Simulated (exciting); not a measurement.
Consider AlGa3N4, space group Pm.

```xyz
8
Lattice="5.1456 0.0000 0.0000 0.0000 3.1671 0.0000 -0.0037 0.0000 5.4837" Properties=species:S:1:pos:R:3 pbc="T T T"
Ga    5.1445    0.0000    0.9116
Ga    2.5653    0.0000    4.5587
Ga    2.5671    1.5835    1.8378
Al    0.0001    1.5835    3.6593
N     3.2526    1.5835    3.6591
N     3.1909    0.0000    0.9111
N     0.5981    0.0000    4.5255
N     0.6123    1.5835    1.8716
```

Absorber: atom 6, with 4 Ga at 1.94 Å (tetrahedral, site symmetry m). Method: exciting, all-electron LAPW+lo, LDA, exchange and screened direct term (singlet BSE), 3×4×3 shifted k points, 31 conduction bands, |G+q| up to 3 bohr⁻¹, full RPA screening with nempty = 60, Lorentzian half width 0.45 eV.

**Question.** What does the N K spectrum look like, and is there a bound core exciton?

Bound core exciton? Undecided on this mesh: the first bright state (over 5 % of the brightest) lies at 0.30 eV from the Kohn–Sham onset and at -0.42 eV from the lowest bare transition of its own mesh; weaker or dark states reach down to -0.03 eV. Maxima (height): 1.6 eV (1.23).

Energy from the Kohn–Sham onset, core level to the lowest empty state found on the meshes used; Im ε in relative units:

```tsv
E (eV)	Im ε
-3.0	0.03
-2.5	0.03
-2.0	0.04
-1.5	0.05
-1.0	0.07
-0.5	0.11
0.0	0.20
0.5	0.37
1.0	0.79
1.5	1.20
2.0	1.12
2.5	0.95
3.0	0.89
3.5	0.82
4.0	0.73
4.5	0.62
5.0	0.52
5.5	0.47
6.0	0.44
6.5	0.39
7.0	0.30
7.5	0.27
8.0	0.26
8.5	0.23
9.0	0.21
9.5	0.20
10.0	0.20
10.5	0.19
11.0	0.20
11.5	0.16
12.0	0.12
12.5	0.12
13.0	0.11
13.5	0.10
14.0	0.09
14.5	0.09
15.0	0.09
15.5	0.10
16.0	0.11
16.5	0.12
```

Binding energies aren't converged on 36 k points, and fine structure above the first lines is partly noise of the mesh. Exchange and the short-range direct term aren't converged in the kernel cutoff. The zero comes from the unshifted 3×6×3 ground-state mesh; it is exact only where the band minimum lies on that mesh. The Kohn–Sham onset, 374 eV, is no photon energy: the scale needs a rigid shift. No quasiparticle correction widens the gap or stretches the bands. Vibrations and energy-dependent lifetimes are left out. The structure is a Materials Project entry, computed there, and may be a hypothetical form.

Wall times in the study that this comes from, which may hold more runs than are used here (exciting, LDA, LAPW, AlGa3N4, 8 atoms), all on 4 MPI ranks of Intel Xeon at 2.70GHz, shared host:

| run | k-mesh | empty bands | runs | wall time |
| --- | --- | --- | --- | --- |
| SCF | 3×6×3 | – | 2 | 6 to 6.8 min each |
| core-level BSE | 3×4×3 | 31 | 1 | 30 min |

Each time is that of one step. Some steps read the files of earlier runs, which need not all be listed here.

[Banner, clock and machine lines of the logs are left out without a mark of their own.]

[Logs are printed without paths, hosts, clocks, repeated set-up lines and the standing remarks that a program may print on its own settings, such as how far it seeks lower states.]

[Hosts, paths, dates, database ids (printed as entryN), source tags and the programs' standing remarks are cut or masked in the printed files.]
